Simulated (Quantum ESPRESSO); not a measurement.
# Monolayer H-WS2: surface electronic structure, part 12 of 14

Wanted: the bands by layer, the work function or ionisation potential, and valence spectra of monolayer H-WS2.

What experiments report for this system:
- Spin–orbit splitting, valence band splitting at K: 0.42 eV (k-resolved PEEM (microARPES), EDC fits; transferred single layer on hBN flake, annealed in UHV). “Imaging microscopic electronic contrasts at the interface of single-layer WS2 with oxide and boron nitride substrates”, 2019, arxiv:1903.10400.
- Band energy, valence band maximum at K above the local valence band maximum at Gamma: 0.2 eV (k-resolved PEEM (microARPES), EDC fits; transferred single layer; same offset found on SiO2, TiO2 and hBN; one value quoted for all three substrates (hBN, SiO2, TiO2); bands strongly broadened on the oxides). “Imaging microscopic electronic contrasts at the interface of single-layer WS2 with oxide and boron nitride substrates”, 2019, arxiv:1903.10400.
- Band energy, top valence band at Gamma, binding energy below Fermi level: 1.91 eV (nanoARPES, EDC fit; single-layer region of CVD island on bilayer graphene/SiC; 300 K; Additional peak between bilayer WS2 bands, attributed to a single-layer region; energy relative to Fermi level depends on substrate and doping). “Nanoscale patterning of quasiparticle band alignment”, 2019, arxiv:1903.05345.

Quantum ESPRESSO 7.5; DFT, PBEsol, plane waves, ultrasoft GBRV pseudopotentials, scalar-relativistic (the session's first sound run).

So far, gap on the k-mesh (eV): step 2 (the crystal that the slab is cut from) 1.45; step 3 (relaxation) 1.97; step 8 (with spin–orbit coupling: self-consistent run) 1.63; step 11 (before relaxation: self-consistent run) 1.77; step 14 (constant-energy maps: self-consistent run) 1.97.

### 15. Maps in the surface zone

The bands are solved at chosen points on the fixed potential, and their plane-wave coefficients give each state's share by layer.

Contents of bands.in:

```
&control
  calculation = 'bands'
  prefix = 'pes'
  outdir = './tmp'
  pseudo_dir = './pp'
  verbosity = 'high'
/
&system
  ibrav = 0
  nat = 3
  ntyp = 2
  ecutwfc = 40.0
  ecutrho = 200.0
  occupations = 'smearing'
  nbnd = 21
  smearing = 'fd'
  degauss = 0.00147
/
&electrons
  conv_thr = 1.8e-08
  mixing_beta = 0.3
  electron_maxstep = 120
  mixing_mode = 'local-TF'
  diago_full_acc = .true.
/
ATOMIC_SPECIES
S 32.0600 s_pbesol_v1.4.uspp.F.UPF
W 183.8400 w_pbesol_v1.2.uspp.F.UPF
CELL_PARAMETERS angstrom
 3.114855210 0.000000000 0.000000000
 -1.557427610 2.697543740 0.000000000
 0.000000000 0.000000000 18.118171630
ATOMIC_POSITIONS crystal
S 0.333333330 0.666666670 0.587019530
W 0.666666670 0.333333330 0.499998010
S 0.333333330 0.666666670 0.412976350
K_POINTS crystal
81
 0.29951290 -0.25639610 0.00000000 1
 0.38707380 -0.30017650 0.00000000 1
 0.47463470 -0.34395700 0.00000000 1
 -0.43780450 -0.38773740 0.00000000 1
 -0.35024360 -0.43151790 0.00000000 1
 -0.26268270 -0.47529830 0.00000000 1
 ! [... 73 more points ...]
 -0.08756090 0.04378040 0.00000000 1
 0.00000000 0.00000000 0.00000000 1
```

Launch:

```sh
OMP_NUM_THREADS=1 mpirun -n 4 pw.x -nk 4 -in bands.in > bands.out
```

The program printed:

```text
[banner, memory and clock lines left out]
Program PWSCF v.7.5 starts

          URL

     Atomic positions and unit cell read from directory:
     ./tmp/pes.save/

     Message from routine setup:
     using ibrav=0 with symmetry is DISCOURAGED, use correct ibrav instead

     G-vector sticks info

     bravais-lattice index     =            0
     lattice parameter (alat)  =       5.8862  a.u.
     unit-cell volume          =    1027.3474 (a.u.)^3
     number of atoms/cell      =            3
     number of atomic types    =            2
     number of electrons       =        26.00
     number of Kohn-Sham states=           21
     kinetic-energy cutoff     =      40.0000  Ry
     charge density cutoff     =     200.0000  Ry
     Exchange-correlation= SLA  PW   PSX  PSC
                           (   1   4  10   8   0   0   0)

     celldm(1)=   5.886223  celldm(2)=   0.000000  celldm(3)=   0.000000
     celldm(4)=   0.000000  celldm(5)=   0.000000  celldm(6)=   0.000000

     crystal axes: (cart. coord. in units of alat)
               a(1) = (   1.000000   0.000000   0.000000 )
               a(2) = (  -0.500000   0.866025   0.000000 )
               a(3) = (   0.000000   0.000000   5.816698 )

     reciprocal axes: (cart. coord. in units 2 pi/alat)
               b(1) = (  1.000000  0.577350 -0.000000 )
               b(2) = (  0.000000  1.154701  0.000000 )
               b(3) = (  0.000000 -0.000000  0.171919 )

     PseudoPot. # 1 for S  read from file:
     ./pp/s_pbesol_v1.4.uspp.F.UPF
     Pseudo is Ultrasoft + core correction, Zval =  6.0
     Generated by new atomic code, or converted to UPF format
     Using radial grid of  907 points,  6 beta functions with:
                l(1) =   0
                l(2) =   0
                l(3) =   1
                l(4) =   1
                l(5) =   2
                l(6) =   2
     Q(r) pseudized with  8 coefficients,  rinner =    1.300   1.300   1.300
                                                       1.300   1.300

     PseudoPot. # 2 for W  read from file:
     ./pp/w_pbesol_v1.2.uspp.F.UPF
     Pseudo is Ultrasoft + core correction, Zval = 14.0
     Generated by new atomic code, or converted to UPF format
     Using radial grid of  923 points,  8 beta functions with:
                l(1) =   0
                l(2) =   0
                l(3) =   0
                l(4) =   1
                l(5) =   1
                l(6) =   2
                l(7) =   2
                l(8) =   3
     Q(r) pseudized with  6 coefficients,  rinner =    1.350   1.350   1.350
                                                       1.350   1.350   1.350
                                                       1.350

     atomic species   valence    mass     pseudopotential
     S                 6.00    32.06000     S ( 1.00)
     W                14.00   183.84000     W ( 1.00)

     12 Sym. Ops. (no inversion) found

                                    s                        frac. trans.

      isym =  1     identity

 cryst.   s( 1) = (     1          0          0      )
                  (     0          1          0      )
                  (     0          0          1      )

 cart.    s( 1) = (  1.0000000  0.0000000  0.0000000 )
                  (  0.0000000  1.0000000  0.0000000 )
                  (  0.0000000  0.0000000  1.0000000 )

      isym =  2     180 deg rotation - cart. axis [0,1,0]

 cryst.   s( 2) = (    -1          0          0      )
                  (     1          1          0      )
                  (     0          0         -1      )

 cart.    s( 2) = ( -1.0000000 -0.0000000  0.0000000 )
                  (  0.0000000  1.0000000  0.0000000 )
                  (  0.0000000  0.0000000 -1.0000000 )

      isym =  3     120 deg rotation - cryst. axis [0,0,1]

 cryst.   s( 3) = (     0          1          0      )
                  (    -1         -1          0      )
                  (     0          0          1      )

 cart.    s( 3) = ( -0.5000000 -0.8660254  0.0000000 )
                  (  0.8660254 -0.5000000  0.0000000 )
                  (  0.0000000  0.0000000  1.0000000 )

      isym =  4     120 deg rotation - cryst. axis [0,0,-1]

 cryst.   s( 4) = (    -1         -1          0      )
                  (     1          0          0      )
                  (     0          0          1      )

 cart.    s( 4) = ( -0.5000000  0.8660254  0.0000000 )
                  ( -0.8660254 -0.5000000  0.0000000 )
                  (  0.0000000  0.0000000  1.0000000 )

      isym =  5     180 deg rotation - cryst. axis [1,-1,0]

 cryst.   s( 5) = (     0         -1          0      )
[...]
cart.    s( 5) = (  0.5000000 -0.8660254  0.0000000 )
[...]
isym =  6     180 deg rotation - cryst. axis [2,1,0]

 cryst.   s( 6) = (     1          1          0      )
[...]
cart.    s( 6) = (  0.5000000  0.8660254  0.0000000 )
[...]
isym =  7     inv. 180 deg rotation - cart. axis [0,0,1]

 cryst.   s( 7) = (     1          0          0      )
[...]
cart.    s( 7) = (  1.0000000  0.0000000  0.0000000 )
[...]
isym =  8     inv. 180 deg rotation - cart. axis [1,0,0]

 cryst.   s( 8) = (    -1          0          0      )
[...]
cart.    s( 8) = ( -1.0000000 -0.0000000  0.0000000 )
[...]
isym =  9     inv.  60 deg rotation - cryst. axis [0,0,1]

 cryst.   s( 9) = (    -1         -1          0      )
[...]
cart.    s( 9) = ( -0.5000000  0.8660254  0.0000000 )
[...]
isym = 10     inv.  60 deg rotation - cryst. axis [0,0,-1]

 cryst.   s(10) = (     0          1          0      )
[...]
cart.    s(10) = ( -0.5000000 -0.8660254  0.0000000 )
[...]
isym = 11     inv. 180 deg rotation - cryst. axis [0,1,0]

 cryst.   s(11) = (     1          1          0      )
                  (     0         -1          0      )
                  (     0          0          1      )

 cart.    s(11) = (  0.5000000  0.8660254  0.0000000 )
                  (  0.8660254 -0.5000000  0.0000000 )
                  (  0.0000000  0.0000000  1.0000000 )

      isym = 12     inv. 180 deg rotation - cryst. axis [1,1,0]

 cryst.   s(12) = (     0         -1          0      )
                  (    -1          0          0      )
                  (     0          0          1      )

 cart.    s(12) = (  0.5000000 -0.8660254  0.0000000 )
                  ( -0.8660254 -0.5000000  0.0000000 )
                  (  0.0000000  0.0000000  1.0000000 )

   Cartesian axes

[...]
-4.1189  -2.7869  -1.6575  -1.6027  -0.9518   2.4087   2.8822   3.5483
     4.6578   6.6565   6.9554   7.3845   8.0943

          k = 0.3871-0.1231 0.0000 (  4391 PWs)   bands (ev):

   -73.7306 -38.1415 -37.9865 -37.9073 -13.0875 -12.5072  -5.8257  -4.6685
    -4.3775  -3.2540  -1.8787  -1.7231  -0.8257   2.5024   3.2361   3.8054
     4.9342   7.1078   7.5475   7.5881   8.3259

          k = 0.4746-0.1231 0.0000 (  4397 PWs)   bands (ev):

   -73.7269 -38.1871 -37.9737 -37.9449 -12.6160 -12.3331  -6.1146  -5.1824
    -4.2718  -3.4372  -2.2838  -1.9086  -0.5562   2.8158   3.6303   3.9864
     4.9857   6.4660   8.2096   8.3183   9.1775

          k =-0.4378-0.7005 0.0000 (  4419 PWs)   bands (ev):

   -73.7248 -38.1957 -37.9841 -37.9665 -12.3266 -12.2181  -6.1259  -5.5394
    -4.2702  -3.4107  -2.7685  -2.1033  -0.2875   2.8985   3.8865   3.9539
     5.1946   6.0103   8.7331   9.2446   9.5130

          k =-0.3502-0.7005 0.0000 (  4420 PWs)   bands (ev):

   -73.7243 -38.1756 -38.0140 -37.9650 -12.2777 -12.1876  -5.8952  -5.6388
    -4.2125  -3.4047  -3.2638  -2.1252  -0.2039   2.7045   3.6322   4.0299
     5.5476   6.3485   8.3062   9.2444   9.7103

          k =-0.2627-0.7005 0.0000 (  4408 PWs)   bands (ev):

   -73.7252 -38.1597 -38.0100 -37.9681 -12.4105 -12.2349  -5.7624  -5.4841
    -4.0343  -3.5065  -3.4470  -1.9505  -0.3609   2.6707   3.5350   3.8603
     5.6063   6.9387   8.1102   8.8797   9.2453

          k =-0.1751 0.4542 0.0000 (  4411 PWs)   bands (ev):

   -73.7267 -38.1694 -37.9733 -37.9663 -12.6079 -12.3203  -5.9182  -5.2072
    -4.1767  -3.5260  -2.7644  -1.8283  -0.5283   2.6882   3.6882   3.7331
     5.2376   6.8335   8.2824   8.4667   9.0801

          k =-0.0876 0.4542 0.0000 (  4390 PWs)   bands (ev):

   -73.7280 -38.1843 -37.9777 -37.9206 -12.7683 -12.3952  -6.1400  -5.0133
    -4.3316  -3.3193  -1.9107  -1.8430  -0.7018   2.7926   3.4385   4.0646
     4.9003   6.5233   7.8897   7.8953   8.8306

          k = 0.0000 0.4542 0.0000 (  4396 PWs)   bands (ev):

[...]
4.9580   6.3289   7.5241   7.7261   8.6929

          k = 0.2995-0.0356 0.0000 (  4383 PWs)   bands (ev):

[...]
4.7160   6.5233   6.8169   7.4750   8.4112

          k = 0.3871-0.0356 0.0000 (  4408 PWs)   bands (ev):

[...]
5.0995   7.3465   7.5975   7.8954   8.2548

          k = 0.4746-0.0356 0.0000 (  4398 PWs)   bands (ev):

[...]
5.3628   7.1587   8.2202   8.4362   8.9193

          k =-0.4378-0.6129 0.0000 (  4409 PWs)   bands (ev):

[...]
5.7140   6.6556   8.0011   9.1605   9.7023

          k =-0.3502-0.6129 0.0000 (  4408 PWs)   bands (ev):

[...]
6.0067   6.6426   7.5344   9.4393  10.5963

          k =-0.2627-0.6129 0.0000 (  4409 PWs)   bands (ev):

[...]
5.8450   6.5378   7.8327   9.3623  10.1682

          k =-0.1751-0.6129 0.0000 (  4424 PWs)   bands (ev):

[...]
5.2025   6.0462   8.7110   9.1925   9.5058

          k =-0.0876-0.6129 0.0000 (  4402 PWs)   bands (ev):

[...]
k = 0.0000 0.5418 0.0000 (  4416 PWs)   bands (ev):

[...]
k = 0.2995 0.0520 0.0000 (  4377 PWs)   bands (ev):

[...]
k = 0.3871 0.0520 0.0000 (  4402 PWs)   bands (ev):

[...]
k = 0.4746 0.0520 0.0000 (  4403 PWs)   bands (ev):

[...]
k =-0.4378-0.5254 0.0000 (  4414 PWs)   bands (ev):

[...]
k =-0.3502-0.5254 0.0000 (  4410 PWs)   bands (ev):

[...]
k =-0.2627-0.5254 0.0000 (  4415 PWs)   bands (ev):

[...]
k =-0.1751-0.5254 0.0000 (  4422 PWs)   bands (ev):

[...]
k =-0.0876-0.5254 0.0000 (  4399 PWs)   bands (ev):

[...]
k = 0.0000-0.5254 0.0000 (  4410 PWs)   bands (ev):

[...]
k = 0.2995 0.1395 0.0000 (  4377 PWs)   bands (ev):

[...]
k = 0.3871 0.1395 0.0000 (  4394 PWs)   bands (ev):

[...]
k = 0.4746 0.1395 0.0000 (  4392 PWs)   bands (ev):

[...]
k =-0.4378-0.4378 0.0000 (  4420 PWs)   bands (ev):

[...]
k =-0.3502-0.4378 0.0000 (  4424 PWs)   bands (ev):

[...]
k =-0.2627-0.4378 0.0000 (  4404 PWs)   bands (ev):

[...]
k = 0.0000-0.4378 0.0000 (  4386 PWs)   bands (ev):

[...]
k = 0.2995 0.2271 0.0000 (  4398 PWs)   bands (ev):

[...]
k = 0.3871 0.2271 0.0000 (  4392 PWs)   bands (ev):

[...]
k = 0.4746 0.2271 0.0000 (  4402 PWs)   bands (ev):

[...]
k = 0.0000-0.3502 0.0000 (  4374 PWs)   bands (ev):

[...]
k = 0.2995 0.3147 0.0000 (  4403 PWs)   bands (ev):

[...]
k = 0.3871 0.3147 0.0000 (  4392 PWs)   bands (ev):

[...]
k = 0.4746 0.3147 0.0000 (  4412 PWs)   bands (ev):

[...]
k = 0.0000-0.2627 0.0000 (  4376 PWs)   bands (ev):

[...]
k = 0.2995 0.4022 0.0000 (  4415 PWs)   bands (ev):

[...]
k = 0.3871 0.4022 0.0000 (  4413 PWs)   bands (ev):

[...]
k = 0.4746 0.4022 0.0000 (  4416 PWs)   bands (ev):

[...]
k = 0.0000-0.1751 0.0000 (  4342 PWs)   bands (ev):

[...]
k = 0.2995 0.4898 0.0000 (  4410 PWs)   bands (ev):

[...]
k = 0.3871 0.4898 0.0000 (  4432 PWs)   bands (ev):

[...]
k = 0.4746 0.4898 0.0000 (  4418 PWs)   bands (ev):

[...]
k =-0.2627-0.0876 0.0000 (  4364 PWs)   bands (ev):

[...]
k =-0.1751-0.0876 0.0000 (  4351 PWs)   bands (ev):

[...]
k =-0.0876-0.0876 0.0000 (  4343 PWs)   bands (ev):

[...]
k = 0.0000-0.0876 0.0000 (  4335 PWs)   bands (ev):

[...]
k = 0.2995 0.5774 0.0000 (  4408 PWs)   bands (ev):

[...]
k = 0.3871 0.5774 0.0000 (  4402 PWs)   bands (ev):

[...]
5.9736   6.6886   7.5661   9.3840  10.3855

          k = 0.4746 0.5774 0.0000 (  4408 PWs)   bands (ev):

[...]
5.6092   6.9351   8.1062   8.8850   9.2528

          k =-0.4378-0.0000 0.0000 (  4404 PWs)   bands (ev):

[...]
5.2843   7.5189   7.9324   8.0912   8.6804

          k =-0.3502-0.0000 0.0000 (  4392 PWs)   bands (ev):

[...]
4.9794   6.9773   7.2495   7.9012   8.2500

          k =-0.2627-0.0000 0.0000 (  4366 PWs)   bands (ev):

   -73.7391 -38.0162 -37.9906 -37.8656 -13.9972 -12.8410  -5.5500  -4.2425
    -3.4921  -2.8805  -2.0054  -1.1078  -0.6177   2.2379   2.8996   3.0633
     4.5023   6.2072   6.5119   7.2013   8.4811

          k =-0.1751-0.0000 0.0000 (  4332 PWs)   bands (ev):

   -73.7442 -38.0336 -37.9030 -37.8370 -14.4572 -13.0147  -6.0100  -3.5551
    -2.9881  -2.2780  -2.0793  -1.0964  -0.2964   2.5814   2.9875   3.0160
     3.9081   5.6289   5.9459   6.6259   7.5450

          k =-0.0876-0.0000 0.0000 (  4334 PWs)   bands (ev):

   -73.7477 -38.0457 -37.8383 -37.8199 -14.7576 -13.1283  -6.3553  -2.9206
    -2.5512  -2.4587  -1.5258  -1.2168  -0.1421   3.0695   3.1033   3.2569
     3.4073   5.2502   5.5930   6.0661   6.6349

          k = 0.0000 0.0000 0.0000 (  4335 PWs)   bands (ev):

   -73.7490 -38.0501 -37.8143 -37.8143 -14.8619 -13.1677  -6.4796  -2.6540
    -2.6540  -2.1628  -1.3447  -1.3447  -0.1135   3.2107   3.2107   3.3567
     3.3567   5.0901   5.4731   5.7141   6.4006

     XML data file, pseudopotentials, collected wavefunctions

                                        0.00s GPU  (    1304 calls)
```

Run time: 20 s. Hardware: 4 MPI ranks of Intel Xeon 6975P-C (Granite Rapids), shared host; 81 s of CPU time.

A(k, E = -0.30 eV), top over kx and ky. Zero: valence-band maximum; centre [0, 0, 0]; axes [1, 0, 0], [0, 1, 0].

Ten even steps from '0' (0.005 eV⁻¹) to '9' (0.820 eV⁻¹):
```
00014000000041000
00040110001104000
00040310001304000
00012000000021000
00000000000000000
00000000000000000
00000001210000000
54000018981000045
00000029892000000
54000018981000045
00000001210000000
00000000000000000
00000000000000000
00012000000021000
00040310001304000
00040110001104000
00014000000041000
```
Columns: kx (Å⁻¹) from -1.41 to 1.41; rows upwards: ky (Å⁻¹) from -1.41 to 1.41.

A(k, E = -0.80 eV), top over kx and ky. Zero: valence-band maximum; centre [0, 0, 0]; axes [1, 0, 0], [0, 1, 0].

Ten even steps from '_' (0.005 eV⁻¹) to '@' (0.738 eV⁻¹):
```
__..--______::##__##::______--..__
====::________::::::________::====
----::________--..--________::----
__..==______====__====______==..__
____##::--%%==______==%%--::##____
**@@@@......--######--......@@@@**
..__..++____**..__..**____++..__..
______%%..==..______..==..%%______
______%%--%%__________%%--%%______
______%%..==..______..==..%%______
..__..++____**..__..**____++..__..
**@@@@......--######--......@@@@**
____##::--%%==______==%%--::##____
__..==______====__====______==..__
----::________--..--________::----
====::________::::::________::====
__..--______::##__##::______--..__
```
Columns: kx (Å⁻¹) from -1.41 to 1.41; rows upwards: ky (Å⁻¹) from -1.41 to 1.41.

Levels are drawn here with a half width of 0.08 eV, so heights of A(k,E) don't compare between steps with other widths.

In the map at -0.30 eV the intensity peaks 0.18 Å⁻¹ from the map's centre (the map runs past the first zone), and 11 % of the points pass 30 % of that peak; the grid step of 0.18 Å⁻¹ is coarse against sharp contours.

(Continued in part 13 of 14.)

[Logs are printed without paths, hosts, clocks, repeated set-up lines and the standing remarks that a program may print on its own settings, such as how far it seeks lower states.]

[Hosts, paths, dates, database ids (printed as entryN), source tags and the programs' standing remarks are cut or masked in the printed files.]

[Maps of the electrostatic potential energy from the unnamed code leave out the sawtooth potential of an applied field or a dipole correction, so their vacuum need not be flat; work functions include it.]
